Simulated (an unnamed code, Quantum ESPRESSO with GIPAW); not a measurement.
## ScF3: NMR parameters from first principles

Aim: the magnetic shielding tensor of every site in ScF3 and the field gradients at its nuclei.

**The experiment.** The 19F shift is -36 ppm against CFCl3, in “NMR parameters in alkali, alkaline earth and rare earth fluorides from first principle calculations” (2011; arXiv:1105.1645).

Main program and level: Quantum ESPRESSO with GIPAW 8.0dev (patched build); DFT, PBE, plane-wave PAW (pslibrary 1.0.0 recipes), scalar-relativistic, GIPAW; a patched development version of the program.

## (1) Set-up

Symmetry: Pm-3m, No. 221, cubic system. Conventional cell: a = 4.012 Å, b = 4.012 Å, c = 4.012 Å, α = 90.00°, β = 90.00°, γ = 90.00°. Nearest to Sc lie 6 F at 2.01 Å. F has 2 Sc at 2.01 Å nearest. Farther neighbours and most contacts between anions are not listed.

The cell is an entry of the Crystallography Open Database.

## (2) Self-consistent run

The shielding is a linear response of the occupied states, which this run provides. It is converged far beyond what an energy needs, since the response uses the wavefunctions themselves. No empty states are asked for: the response is solved without them. The mesh has a spacing of 0.40 Å⁻¹ at most. The PAW files were made with ld1.x from the pslibrary 1.0.0 recipes, with GIPAW reconstruction switched on.

Input file scf.in:

```
&control
  calculation = 'scf'
  prefix = 'x'
  outdir = './tmp/'
  pseudo_dir = './'
/
&system
  ibrav = 0
  nat = 4
  ntyp = 2
  ecutwfc = 60
  ecutrho = 410
  nbnd = 16
/
&electrons
  conv_thr = 1.0d-10
  mixing_beta = 0.7
  electron_maxstep = 100
/
ATOMIC_SPECIES
  Sc 44.956 Sc.pbe-spn-kjpaw_psl.1.0.0-gipaw.UPF
  F 18.998 F.pbe-n-kjpaw_psl.1.0.0-gipaw.UPF
CELL_PARAMETERS angstrom
  4.01245000 0.00000000 0.00000000
  0.00000000 4.01245000 0.00000000
  0.00000000 0.00000000 4.01245000
ATOMIC_POSITIONS crystal
  Sc 0.00000000 0.00000000 0.00000000
  F 0.00000000 0.00000000 0.50000000
  F 0.00000000 0.50000000 0.00000000
  F 0.50000000 0.00000000 0.00000000
K_POINTS automatic
  4 4 4 1 1 1
```

Command:

```bash
$ mpirun -np 2 pw.x -nk 2 -in scf.in > scf.out
```

Log:

```text
using ibrav=0 with symmetry is DISCOURAGED, use correct ibrav instead

     bravais-lattice index     =            0
     lattice parameter (alat)  =       7.5824  a.u.
     unit-cell volume          =     435.9388 (a.u.)^3
     number of atoms/cell      =            4
     number of atomic types    =            2
     number of electrons       =        32.00
     number of Kohn-Sham states=           16
     kinetic-energy cutoff     =      60.0000  Ry
     charge density cutoff     =     410.0000  Ry
     scf convergence threshold =      1.0E-10
     mixing beta               =       0.7000
     number of iterations used =            8  plain     mixing
     Exchange-correlation= SLA-PW-PBX-PBC
                           (   1   4   3   4   0   0   0)
[...]
Sc               11.00    44.95600     Sc( 1.00)
     F                 7.00    18.99800     F ( 1.00)

     48 Sym. Ops., with inversion, found
[...]
number of k points=     4
[...]
Dense  grid:    61349 G-vectors     FFT dimensions: (  50,  50,  50)

     Smooth grid:    27369 G-vectors     FFT dimensions: (  40,  40,  40)

     Check: negative core charge=   -0.000007

     Initial potential from superposition of free atoms

     starting charge      31.9974, renormalised to      32.0000
     Starting wfcs are   22 randomized atomic wfcs

     Self-consistent Calculation

     iteration #  1     ecut=    60.00 Ry     beta= 0.70
     Davidson diagonalization with overlap
     ethr =  1.00E-02,  avg # of iterations =  1.0

     total energy              =    -335.39488377 Ry
     estimated scf accuracy    <       0.65954589 Ry

     iteration #  2     ecut=    60.00 Ry     beta= 0.70
     Davidson diagonalization with overlap
     ethr =  2.06E-03,  avg # of iterations =  6.2

     total energy              =    -335.60405058 Ry
     estimated scf accuracy    <       0.71660258 Ry

     iteration #  3     ecut=    60.00 Ry     beta= 0.70
     Davidson diagonalization with overlap
     ethr =  2.06E-03,  avg # of iterations =  2.5

     total energy              =    -335.67156999 Ry
     estimated scf accuracy    <       0.06216225 Ry

[...]
total energy              =    -335.74898944 Ry
[...]
iteration # 31     ecut=    60.00 Ry     beta= 0.70
     Davidson diagonalization with overlap
     ethr =  2.57E-12,  avg # of iterations =  5.8

     total energy              =    -335.74898945 Ry
     estimated scf accuracy    <          1.7E-10 Ry

     iteration # 32     ecut=    60.00 Ry     beta= 0.70
     Davidson diagonalization with overlap
     ethr =  5.20E-13,  avg # of iterations =  5.0

     End of self-consistent calculation
     [one-electron energies left out]

!    total energy              =    -335.74898945 Ry
     total all-electron energy =     -2128.475933 Ry
     estimated scf accuracy    <          4.5E-11 Ry

     The total energy is the sum of the following terms:
     one-electron contribution =    -161.11904111 Ry
     hartree contribution      =      94.29433518 Ry
     xc contribution           =     -46.40492153 Ry
     ewald contribution        =    -128.71567231 Ry
     one-center paw contrib.   =     -93.80368968 Ry

     convergence has been achieved in  32 iterations
[...]
JOB DONE.
```

Elapsed: 66 s, on 2 MPI ranks of Arm Neoverse N1, shared host; peak memory 0.35 GiB; 1.8 min of CPU time.

It converged in 32 cycles to an estimated accuracy of 4e-11 Ry, on 4 irreducible k-points.

## (3) Magnetic response

The job finds the current that a weak uniform field induces (applied as a long wave, q_gipaw) and the field that this current makes at each nucleus. On atoms with p or d valence electrons much of the paramagnetic part arises close to the nucleus, where the PAW partial waves rebuild the true states. pawproj makes the reconstruction use the PAW data sets' own projectors.

Input file nmr.in:

```
&inputgipaw
  job = 'nmr'
  prefix = 'x'
  tmp_dir = './tmp/'
  restart_mode = 'from_scratch'
  verbosity = 'low'
  q_gipaw = 0.01
  spline_ps = .true.
  conv_threshold = 1.0d-14
  use_nmr_macroscopic_shape = .false.
  pawproj(1) = .true.
  pawproj(2) = .true.
/
```

Command:

```bash
$ mpirun -np 2 gipaw.x -in nmr.in > nmr.out
```

Log:

```text
[banner, memory and clock lines left out]
[a note of our patched build left out]

     Parallelizing q-star over 1 images

     IMPORTANT: XC functional enforced from input :
     Exchange-correlation= PBE
                           (   1   4   3   4   0   0   0)
     Any further DFT definition will be discarded
     Please, verify this is what you really want

     Check: negative core charge=   -0.000007
[...]
alpha_pv=     91.6923 eV

     spline_ps is .false., expect some extrapolation errors

     q-space interpolation up to    72.00 Rydberg

     GIPAW job: nmr
     NMR macroscopic correction: no
[...]
Computing the magnetic susceptibility     isolve=0    ethr=  0.1000E-13
     Starting from scratch
     k-point #    1 of     4      pool #  1    cpu time:       3.7
[...]
End of magnetic susceptibility calculation

     f-sum rule (1st term):
           -28.5634          0.0000          0.0000
             0.0000        -28.5634          0.0000
             0.0000          0.0000        -28.5634

     f-sum rule (2nd term):
            -1.4839          0.0000          0.0000
             0.0000         -1.4839          0.0000
             0.0000          0.0000         -1.4839

     f-sum rule (should be   -30.0564):
           -30.0473          0.0000          0.0000
             0.0000        -30.0473          0.0000
             0.0000          0.0000        -30.0473

[... susceptibilities left out ...]
     Contributions to the NMR chemical shifts: -------------------------------

     Macroscopic shape contribution in ppm:                    0.00
             0.0000          0.0000          0.0000
             0.0000          0.0000          0.0000
             0.0000          0.0000          0.0000

     Core contribution in ppm:

     Atom  1  Sc  pos: (  0.000000  0.000000  0.000000)  core sigma:        1337.12
     Atom  2  F   pos: (  0.000000  0.000000  0.500000)  core sigma:         306.42
     Atom  3  F   pos: (  0.000000  0.500000  0.000000)  core sigma:         306.42
     Atom  4  F   pos: (  0.500000  0.000000  0.000000)  core sigma:         306.42

     Bare contribution in ppm:

     Atom  1  Sc  pos: (  0.000000  0.000000  0.000000)  bare sigma:          30.19
[...]
Atom  2  F   pos: (  0.000000  0.000000  0.500000)  bare sigma:          53.67
[...]
Atom  3  F   pos: (  0.000000  0.500000  0.000000)  bare sigma:          53.67
[...]
Atom  4  F   pos: (  0.500000  0.000000  0.000000)  bare sigma:          53.67
[...]
Diamagnetic contribution in ppm:

     Atom  1  Sc  pos: (  0.000000  0.000000  0.000000)  dia sigma:         -10.48
[...]
Atom  2  F   pos: (  0.000000  0.000000  0.500000)  dia sigma:          43.23
[...]
Atom  3  F   pos: (  0.000000  0.500000  0.000000)  dia sigma:          43.23
[...]
Atom  4  F   pos: (  0.500000  0.000000  0.000000)  dia sigma:          43.23
[...]
Paramagnetic contribution in ppm:

     Atom  1  Sc  pos: (  0.000000  0.000000  0.000000)  para sigma:        -125.11
[...]
Atom  2  F   pos: (  0.000000  0.000000  0.500000)  para sigma:           3.72
[...]
Atom  3  F   pos: (  0.000000  0.500000  0.000000)  para sigma:           3.72
[...]
Atom  4  F   pos: (  0.500000  0.000000  0.000000)  para sigma:           3.72
[...]
Paramagnetic US occ-occ contribution in ppm:

     Atom  1  Sc  pos: (  0.000000  0.000000  0.000000)  para_oo sigma:          -7.47
[...]
Atom  2  F   pos: (  0.000000  0.000000  0.500000)  para_oo sigma:           4.74
[...]
Atom  3  F   pos: (  0.000000  0.500000  0.000000)  para_oo sigma:           4.74
[...]
Atom  4  F   pos: (  0.500000  0.000000  0.000000)  para_oo sigma:           4.74
[...]
Paramagnetic US L_R Q_R contribution in ppm:

     Atom  1  Sc  pos: (  0.000000  0.000000  0.000000)  para_lq sigma:        -374.16
[...]
Atom  2  F   pos: (  0.000000  0.000000  0.500000)  para_lq sigma:        -320.74
[...]
Atom  3  F   pos: (  0.000000  0.500000  0.000000)  para_lq sigma:        -320.74
[...]
Atom  4  F   pos: (  0.500000  0.000000  0.000000)  para_lq sigma:        -320.74
[...]
Total NMR chemical shifts in ppm: ---------------------------------------
     (adopting the Simpson convention for anisotropy and asymmetry)-----------

     Atom  1  Sc  pos: (  0.000000  0.000000  0.000000)  Total sigma:         850.09
           850.0876          0.0000         -0.0000
            -0.0000        850.0876          0.0000
             0.0000          0.0000        850.0876

     Sc      1    anisotropy:     -0.00    eta:    0.0000
[...]
Atom  2  F   pos: (  0.000000  0.000000  0.500000)  Total sigma:          91.03
           -59.8032         -0.0000          0.0000
             0.0000        -59.8032         -0.0000
            -0.0000         -0.0000        392.7033

     F       2    anisotropy:    452.51    eta:    0.0000
[...]
Atom  3  F   pos: (  0.000000  0.500000  0.000000)  Total sigma:          91.03
[... its tensor is left out ...]
     Atom  4  F   pos: (  0.500000  0.000000  0.000000)  Total sigma:          91.03
[... its tensor is left out ...]
```

It took 3.5 min on 2 MPI ranks; peak memory 0.27 GiB.

The f-sum rule is met to 0.0091 of 30.1 (0.03 %). Converged shieldings require that this miss be small, but a small miss does not prove them.

From the symmetric part of each tensor, with principal values σ11 ≤ σ22 ≤ σ33: σ_iso is their mean, the span is σ33 − σ11 and the skew 3(σ_iso − σ22)/span. (gipaw.x prints an anisotropy in another convention.)

| site | atom no. | atoms in cell | σ_iso (ppm) | span (ppm) | skew |
| --- | --- | --- | --- | --- | --- |
| Sc | 1 | 1 | 850 | 0 | - |
| F | 2 | 3 | 91.0 | 452.5 | 1.00 |

The macroscopic shape term is switched off. For a spherical sample the valence susceptibility of this run would add about 5 ppm to every site, a rough estimate, since the susceptibility converges slowly and lacks part of the PAW terms. Differences within the crystal don't depend on it, but shieldings of different compounds can't be compared to better than a few ppm without it.

Sc sits on cubic site symmetry, where the tensor must be isotropic. An axis of order three or more runs through F, so two principal values coincide and the skew is ±1. In this run the largest span is that of F (site symmetry 4/mmm), with principal values -59.8, -59.8 and 392.7 ppm.

The quadrupolar nuclei (45Sc) sit on sites where the field gradient vanishes by symmetry, so they have no quadrupolar coupling.

## (4) NMR parameters by site

Covalently bonded atoms count as neighbours within 1.18 times the sum of their radii. Otherwise a cation's neighbours lie within 1.2 times its shortest bond (1.3 for large cations, each anion's radius taken off where they differ), and an anion's are the cations that count it.

| site | atom no. | atoms in cell | surroundings | bonds (Å) | σ_iso (ppm) |
| --- | --- | --- | --- | --- | --- |
| Sc | 1 | 1 | ScF6 | 2.006 | 850 |
| F | 2 | 3 | bound to Sc2 | 2.006 | 91.0 |

Simulated spectrum: 19F MAS at 25 kHz, 20 T (801.6 MHz), lines broadened by 2 ppm; the axis counts ppm from the isotropic position of F, as −Δσ; rigid lattice, with dipolar and J couplings left out. Lines over 1.5 % of the strongest (ppm: area): 218.3: 0.03, 187.1: 0.10, 155.9: 0.43, 124.8: 1.00, 93.6: 0.88, 62.4: 0.59, 31.2: 0.23, 0.0: 0.29, -31.2: 0.38, -62.4: 0.35, -93.6: 0.21, -124.8: 0.31, -155.9: 0.17, -187.1: 0.31, -218.3: 0.28, -249.5: 0.21, -280.7: 0.11, -311.9: 0.05, -343.1: 0.02. Spinning sidebands lie 31.2 ppm apart.

## (5) Cost against result

Each row names what was changed: another mesh tests the sampling of the zone; another cell volume at fixed fractional coordinates shows the pull of bond length; another cutoff tests the basis.

Changes of σ_iso (ppm) against the run above (PBE, cutoffs 60 and 410 Ry, mesh 4×4×4, 6.7 min). Times are CPU times of pw.x and gipaw.x together, on 2 MPI ranks of Arm Neoverse N1, shared host; on a shared host they are rough. A run is marked as doubtful where the f-sum miss passes 0.015 electrons, or that much for each three atoms in larger cells (with Tl, Pb, Hg, Bi or Sn a third of that, or a mesh spacing over 0.26 Å⁻¹), or where the susceptibility is unphysically large.

| run | CPU time | f-sum miss | Sc | F |
| --- | --- | --- | --- | --- |
| mesh 5×5×5 | 14 min | 0.0074 | +2.1 | +0.8 |
| mesh 2×2×2 (marked) | 3.7 min | 0.61 | -62.7 | -34.4 |
| volume × 1.040 | 5.7 min | 0.0078 | +5.3 | -4.2 |
| cutoffs 45 and 410 Ry (marked) | 4.3 min | 0.023 | -0.3 | -1.4 |

The largest move is -62.7 ppm, on Sc, from mesh 2×2×2.

## (6) Comparison with the measured values

Without a fitted line the measured shift still tests the calculation: for an exact theory σ + δ is one number for all compounds of a nucleus, up to the shape term, which is left out of σ and differs by some ppm between compounds.

| nucleus, site | σ_iso (ppm) | measured δ (ppm) | σ + δ (ppm) | σ + δ of other compounds, same level |
| --- | --- | --- | --- | --- |
| 19F, F | 91.0 | -36 | 55.0 | CaF2 104.0 |

## (7) Summary of results

```
19F shielding without shape term  : 91.0 ppm
45Sc shielding without shape term : 850 ppm
```

What this shows: 19F has one site (bound to Sc2), with isotropic shielding 91.0 ppm (shape term left out). A shift needs a reference, δ = σ_ref − σ, fixed on measured compounds; for 19F of this kind at this level too few were at hand, or they scattered too widely about a line, so none is given. For 19F, σ + δ is 55.0 ppm here and 104.0 ppm in CaF2: with that reference and slope one the shift would be off by +49.0 ppm. Going to mesh 5×5×5 changes no isotropic shielding by more than 2.1 ppm, a first measure of the error left in that respect. A higher cutoff was not carried through on these files. Semilocal functionals place the empty 3d states of Sc too low, which is known to deshield neighbouring F too much. This build of gipaw.x prints that it is not audited and that its numbers are no references by themselves. It also reports spline_ps as false although the input sets it; why was not traced.

[Banner, clock, file and message-heading lines were taken out of the pw.x and gipaw.x logs.]

[Logs are printed without paths, hosts, clocks, repeated set-up lines and the standing remarks that a program may print on its own settings, such as how far it seeks lower states.]

[Hosts, paths, dates, database ids (printed as entryN), source tags and the programs' standing remarks are cut or masked in the printed files.]

[Where no reference line passes its bar on scatter, no shift is given, so a measured shift of this compound may stand uncompared.]
